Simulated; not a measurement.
# Ca_Cs (0) in a 60-atom cell of CsCaF3 (Pm-3m), part 2 of 3

Aim: the structure, spin and electronic states of Ca_Cs in CsCaF3 (Pm-3m) with charge 0. The model is a cell of 60 host atoms with 1 Cs taken out and 1 Ca put in.

Plane-wave PAW DFT, PBEsol; relaxation and single points of a defect supercell.

So far: Starting point; Geometry, PBEsol.

### 3. Single point

Level of this step: plane-wave PAW DFT, PBEsol; single point of a neutral defect supercell on the structure relaxed with PBEsol.

The relaxed structure is kept and the sampling changed to a 2×2×2 shifted mesh. This run also reports how far each state near the gap is spread, and the spin density at the nuclei.

The sampling is now a 2×2×2 shifted mesh.

File q0_M1.point/input.yaml:

```yaml
crystal:
  checkpoint: "../q0_M1.relax.run"
  host: checkpoint
basis:
  ecutwfc: 420
  xc_grid: 2
hamiltonian:
  xc: pbesol
kpoints:
  mp_grid: { grid: [2, 2, 2], shift: [0.5, 0.5, 0.5] }
magnetization:
  spin_polarized: true
  initial_magnetization: 1
  spin_locking: { lock_magnetization: hard }
scf:
  occupations: { method: fermi_dirac, width: 0.01 }
  max_iter: 100
output:
  forces: true
  eigenvalues: true
  charged_corrections:
    epsilon: 2.41
    static_epsilon: 9.75
    defect_position: [0.666667, 0.666667, 0.5]
  eigenstates: { localisation: true }
  populations: true
  efg: {}
  band_densities: [{ bands: [v1, v1] }, { bands: [c1, c1] }]
  write_density: true
  write_potential: true
  volumetric_format: npy
  elf: true
checkpoint:
  read: "../q0_M1.relax.run"
  write: "../q0_M1.point.run"
  compress: false
  write_wavefunctions: false
  write_every: 100000
```

Command:

```bash
> dft run input.yaml --threads 4 --pin off --max-ram 7536MiB --backend cpu --events-out ev --progress --plain --runs-dir out
```

Numbers of over 12 decimals in the logs are rounded to 6 here.

Log:

```text
[...]
crystal.checkpoint: the structure is that of <dir>, a `relax` run, at its step 12: its result, under pbesol at a charge of 0 e; 60 atoms read, 0 with a starting moment; crystal.structure_sha256 for this input is
Cs: output.efg is read without spin–orbit coupling, which moves field gradients at and beside such atoms by some per cent and up to a factor of two; PAW files take it under magnetization.noncollinear and magnetization.spin_orbit
[...]
Crystal: 60 atoms, lattice volume = 1088.937 Å³
Basis set: ecut = 420 eV, 21293 PW (Γ), exchange–correlation on 144×180×128 points (8 copies of the dense FFT grid, shifted against one another)
Bands: 301, of which v1, the nominal top of the filled ones, is band 241 counted from 1 (240 counted from 0)
Symmetry: 1 space group operations
[...]
k-points: 4 of 8 (time reversal used)
[...]
Stability of the state it starts from, as read at its close in the collinear treatment: not read negative (Ritz values of 1 − χ₀K, real part plus size of imaginary part, from 1.2 to 1.4, by its mixing steps under no symmetry); [...]
Starting moments: Σ|m| = 1 μB on 60 of 60 sites; this step starts from the density that it was given
[...]
iter 1 solved again at ethr=2.30e-7 eV; its pass at ethr=3.10e-3 eV (dr2=1.11e-3 eV) is discarded
[...]
SCF iter   6: F=-113684.919615 eV  HF=-113684.919615 eV  |F-HF|=1.14e-8  |Δ(HF+E_count)|=   2.79e-8  Δρ=7.13e-7 (↑7.13e-7 ↓6.70e-7)  dr2=2.05e-8  dr2_m=1.30e-10  M=1.000 μB ∫|m|=1.013 μB  ethr=2.08e-11  ⟨swp⟩=10.2  Hψ=15251  notcnv=0
SCF 1 converged in 6 iterations: F = -113684.919615 eV  dr2 = 2.05e-8
[...]
SCF converged after 6 iterations
[...]
Magnetization: 1.0000 μB (241.0000 up, 240.0000 down)
Absolute magnetization: 1.0156 μB (∫|ρ↑−ρ↓|, with the PAW one-centre terms)
[...]
Per-site moments (μB) at R_I (Å): [(0.000658521, 1.265137), (0.000611041, 1.267875), (0.000141151, 1.258954), [... 57 left out ...]
Free energy (F): -113684.919615 eV
[...]
Internal energy: -113684.919615 eV  (E = F + TS)
E sigma→0 (E₀):  -113684.919615 eV
Fermi energy:    9.147446 (↑ 9.451560, ↓ 6.153994) eV
[...]
--- Forces (eV/Å), atoms counted from 1 ---
  atom   1  Cs     0.00043180     0.00113178    -0.00037250
  atom   2  Cs    -0.00005417     0.00086742     0.00050942
  [... 27 atoms left out ...]
  atom  30  F     -0.00245271    -0.00143204    -0.00203238
  [... 7 atoms left out ...]
  atom  38  F     -0.00187762     0.00318512    -0.00044638
  atom  39  F      0.00037909    -0.00434972     0.00031124
  [... 2 atoms left out ...]
  atom  42  F     -0.00693210     0.00311584     0.00516931
  [... 5 atoms left out ...]
  atom  48  Ca     0.01532923    -0.00211927     0.00391723
  [... 4 atoms left out ...]
  atom  53  F     -0.00189735     0.00491770    -0.00131603
  atom  54  F     -0.00207571    -0.00359520     0.00129023
  [... 2 atoms left out ...]
  atom  57  F     -0.00540290     0.00246950    -0.00313639
  atom  58  F     -0.00183898    -0.00369226    -0.00208614
  atom  59  F      0.00317768     0.00579518     0.00165427
  [... 1 atom left out ...]
  max |Σ_I F_I| component: 6.79e-5 eV/Å
--- PAW observables at the nuclei: V_zz in 10²¹ V/m², potentials from the cell's mean, atoms counted from 1 ---
  [... 58 lines on atoms farther from the defect left out ...]
  atom  30  F  V_zz =    -1.627002   η = 0.2611   by run symmetry: allowed
            electrostatic potential = -737.355921 V   contact ρ = 3109.099056 e/Å³   contact ρ_s (e/Å³): all electrons +0.199530, valence +0.211279
  [... 14 lines on atoms farther from the defect left out ...]
  atom  38  F  V_zz =    +1.421838   η = 0.0249   by run symmetry: allowed
[...]
atom  39  F  V_zz =    +1.412202   η = 0.0357   by run symmetry: allowed
[...]
atom  42  F  V_zz =    -1.523643   η = 0.2694   by run symmetry: allowed
[...]
atom  48  Ca V_zz =    -0.672822   η = 0.1859   by run symmetry: allowed
[...]
atom  53  F  V_zz =    +1.428372   η = 0.0382   by run symmetry: allowed
[...]
atom  54  F  V_zz =    +1.413576   η = 0.0456   by run symmetry: allowed
[...]
atom  57  F  V_zz =    -1.523054   η = 0.2640   by run symmetry: allowed
[...]
atom  58  F  V_zz =    -1.564632   η = 0.2473   by run symmetry: allowed
[...]
atom  59  F  V_zz =    +1.757373   η = 0.9098   by run symmetry: allowed
[...]
--- Band table (eV; the first three rows and the last of 8) ---
[...]
[... further k-points left out ...]
--- Löwdin populations: 60 sites ---
  site symbol       q [e]    m [muB]
     0     Cs      8.1130     0.0018
     1     Cs      8.1127     0.0015
  [... 27 atoms left out ...]
    29      F      7.7649     0.0068
  [... 7 atoms left out ...]
    37      F      7.7674     0.0049
    38      F      7.7677     0.0052
  [... 2 atoms left out ...]
    41      F      7.7647     0.0070
  [... 5 atoms left out ...]
    47     Ca      8.6294     0.4275
  [... 4 atoms left out ...]
    52      F      7.7674     0.0049
    53      F      7.7678     0.0052
  [... 2 atoms left out ...]
    56      F      7.7647     0.0070
    57      F      7.7646     0.0069
    58      F      7.7685     0.0064
  [... 1 atom left out ...]
  spilling = 0.008778 (of n_electrons = 481.000000)
--- Band densities, each state counted as filled ---
  window                                       electrons  max residual (eV)  cut levels
  bands: [v1, v1]                    1.000000 + 1.000000             8.9e-5           0
  bands: [c1, c1]                    1.000000 + 1.000000             3.2e-4           0
```

Run time: 3.6 min. Hardware: 4 threads of Arm Neoverse V2, shared host; peak memory 6.1 GiB; 13 min of CPU time.

In the SCF lines HF is the Harris–Foulkes energy and dr2 the Hartree energy of the density residual, in eV; the loop may stop once dr2 is under the threshold and the program's other checks hold. Hψ counts applications of the Hamiltonian.

Under PBEsol at a 2×2×2 shifted mesh the largest force component on this structure is 0.02 eV/Å.

States next to the filling edge at the first k-point, on the run's own zero (eigenstates.tsv). The participation number counts the atoms that a state is spread over, of 60; bands count from 0.

```tsv
spin	band	energy (eV)	occupation	participation	largest share on	share
down	234	2.592	1.00	11.6	F59	0.21
down	235	2.606	1.00	11.3	F44	0.21
down	236	2.619	1.00	13.5	F56	0.15
down	237	2.639	1.00	15.1	F8	0.11
down	238	2.666	1.00	7.7	F45	0.27
down	239	2.728	1.00	7.5	F45	0.25
down	240	9.642	0.00	11.8	Ca48	0.25
down	241	10.444	0.00	41.7	Ca48	0.08
down	242	10.695	0.00	25.7	Ca48	0.14
down	243	10.736	0.00	3.8	Ca48	0.50
down	244	10.819	0.00	9.0	Ca48	0.31
up	235	2.599	1.00	15.6	F44	0.16
up	236	2.610	1.00	13.4	F45	0.15
up	237	2.632	1.00	15.0	F44	0.12
up	238	2.659	1.00	7.2	F45	0.30
up	239	2.718	1.00	7.2	F45	0.27
up	240	8.716	1.00	6.0	Ca48	0.37
up	241	10.223	0.00	13.8	Ca48	0.24
up	242	10.317	0.00	5.5	Ca48	0.40
up	243	10.516	0.00	14.0	Ca48	0.24
up	244	10.657	0.00	3.7	Ca48	0.51
up	245	10.671	0.00	20.3	Ca48	0.18
```

Under PBEsol at the first k-point of a 2×2×2 shifted mesh, the highest filled state is spin up, spread over 6 of 60 atoms, and the lowest empty one, 0.93 eV above it, is spin down, spread over 12 of 60 atoms.

Valence electrons by atom (Löwdin), nearest atoms first, with the excess over far atoms of the same element, which can also hold differences between inequivalent host sites (the log counts sites from 0):

```tsv
atom	distance from the centre (Å)	electrons	excess
Ca48	0.92	8.629	0.369
F57	2.84	7.765	-0.002
F58	2.84	7.765	-0.002
F42	2.84	7.765	-0.002
F30	2.84	7.765	-0.002
F38	3.29	7.767	0.000
F39	3.29	7.768	0.001
F54	3.29	7.768	0.001
```

The largest moments in the atoms' spheres: Ca48 0.05, F60 0.01, F59 0.01, F56 0.01, F41 0.01, Cs47 0.01 μB.

Isotropic hyperfine couplings from the contact spin densities (Fermi contact term with core polarisation, no dipolar part), the largest:

```tsv
atom	isotope	distance from the centre (Å)	contact spin density (e/Å³)	A (MHz)
Ca48	43Ca	0.92	5.03	-224.5
F59	19F	3.42	0.267	166.5
F60	19F	3.48	0.261	162.8
F56	19F	3.48	0.255	159.0
F41	19F	3.48	0.254	158.4
F57	19F	2.84	0.207	129.0
F42	19F	2.84	0.206	128.5
F58	19F	2.84	0.205	128.1
F54	19F	3.29	0.204	127.1
F39	19F	3.29	0.204	127.1
```

Spin density in the ab plane at fractional z = 0.500, through the centre, with atoms of Cs and F and Ca within 0.45 Å of it.

Ten even steps from '0' (-0.001 e/Å³) to '9' (0.063 e/Å³), each cell a mean:
```
0000000000000000000100000000
0000000000000000004400000000
0000000000000000001000000000
0000000000000000001111110000
0000000000000011223332210000
0000000000000123456653110000
0000000000001234689741000010
0000000000001246899413100000
0000000000001246773264321000
0000000004101234421334631000
0000000113001122210001211000
0000000000000111000000000000
0000000000000000001100000000
0000000000000000000000000000
0000000000000000000000000000
0000000000000000000000000000
0000000000000000000000000000
0000000000000000000000000000
0000000000000000000000000000
0000000000000000000000000000
0000000000000000000000000000
0000000000000000000000000000
0000000000000000000000000000
0000000000000000000000000000
```
Columns run along a (10.0 Å), rows up along b (12.7 Å). Atoms in or near the plane, at fractional coordinates: Cs at (0.00, 0.00), Cs at (0.33, 0.33), Cs at (0.67, 0.16), F at (0.00, 0.25), F at (0.33, 0.08), F at (0.67, 0.44), Cs at (0.01, 0.49), Cs at (0.35, 0.83), Ca at (0.73, 0.63), F at (0.96, 0.74), F at (0.31, 0.57), F at (0.67, 0.94).

Electrostatic potential energy in the ab plane at fractional z = 0.500, through the centre, with atoms of Cs and F and Ca within 0.45 Å of it. With pseudopotentials it is smooth inside the atoms' cores, unlike the true potential.

Values in eV, 13 rows by 16 columns, each cell a mean:
```
-14  -2   8  10   9   6   4   7   9   7 -24 -22   9   7  -8 -17
  7   9   9   7  -7 -16 -17  -4   8   9  -2   7  11   9   7   5
  2  10   9   2 -17 -16 -14   2  10  11  11  11  10  10   9  -3
 -6  10   9   7   2   1   7  10  11  11   9   2  -3   3  -6 -29
  9   8   9  10   8   3  10  11  11   8  -6 -31 -32  -6   7   8
-10  -8   5   8 -23 -26   7  11  10   7  -4 -17  -8   5   6  -2
-15 -15   3  10   6   8   9   9  10   9  -7  -9   8   8  -4 -17
 -8   2   8   8   1  -8  -7   4   9   4 -23  -9  10   8   0 -10
  7  10   9   0 -17 -15 -17   1   9  10   9   9   9   9   9   9
-29   4   9   1 -11 -10   0   8   9   7  -1  -4   2   8  10 -15
  2  10   9   9   8   9  10  10   6 -10 -16 -17  -8   8  10   0
  0   2   8  10   0 -25  -7  10   5 -11 -15  -9   4   9   9   5
-17 -14   5  10   2  -7   8  10   9   7   7   8  10   9  -3 -16
```
Columns run along a (10.0 Å; values clipped at the 3rd and 97th percentile), rows up along b (12.7 Å). Atoms in or near the plane, at fractional coordinates: Cs at (0.00, 0.00), Cs at (0.33, 0.33), Cs at (0.67, 0.16), F at (0.00, 0.25), F at (0.33, 0.08), F at (0.67, 0.44), Cs at (0.01, 0.49), Cs at (0.35, 0.83), Ca at (0.73, 0.63), F at (0.96, 0.74), F at (0.31, 0.57), F at (0.67, 0.94).

ELF in the ab plane at fractional z = 0.500, through the centre, with atoms of Cs and F and Ca within 0.45 Å of it. It is the smooth field of the valence electrons, not physical close to the nuclei.

Ten even steps from '0' (0.01) to '9' (0.97), each cell a mean:
```
3786100000111000377786116973
8862000146787401686685016898
4200003788789611577752002555
1100027961069710133210000000
7520048852488510112332000256
8740048988885113688741003777
8620014555310048997323204876
5200000001100169963688832677
0010001366641158626888840121
6775104777862145127888610013
8898316867741011002332000378
1378305776310000024543103785
1587201111111000477786105883
8874000246886301686785005898
5310005887788501577751003676
1210038840289500232100000000
7762058843698300000122000136
6772048988873000257887500477
7751014654200003798789710587
5310000001221017961169710366
0111000367774028952488500010
7886202776784027988874100136
7898303787762003553210002688
0488302566410000013554105872
```
Columns run along a (10.0 Å), rows up along b (12.7 Å). Atoms in or near the plane, at fractional coordinates: Cs at (0.00, 0.00), Cs at (0.33, 0.33), Cs at (0.67, 0.16), F at (0.00, 0.25), F at (0.33, 0.08), F at (0.67, 0.44), Cs at (0.01, 0.49), Cs at (0.35, 0.83), Ca at (0.73, 0.63), F at (0.96, 0.74), F at (0.31, 0.57), F at (0.67, 0.94).

(Continued in part 3 of 3.)

[Logs are printed without paths, hosts, clocks, repeated set-up lines and the standing remarks that a program may print on its own settings, such as how far it seeks lower states.]

[Hosts, paths, dates, database ids (printed as entryN), source tags and the programs' standing remarks are cut or masked in the printed files.]

[A defect's name tells the site on which it was built; relaxed atoms can leave that site.]

[For some hosts the program warned that the k-mesh of the response run may be too coarse for force constants and the static dielectric constant; such warnings are not shown here.]
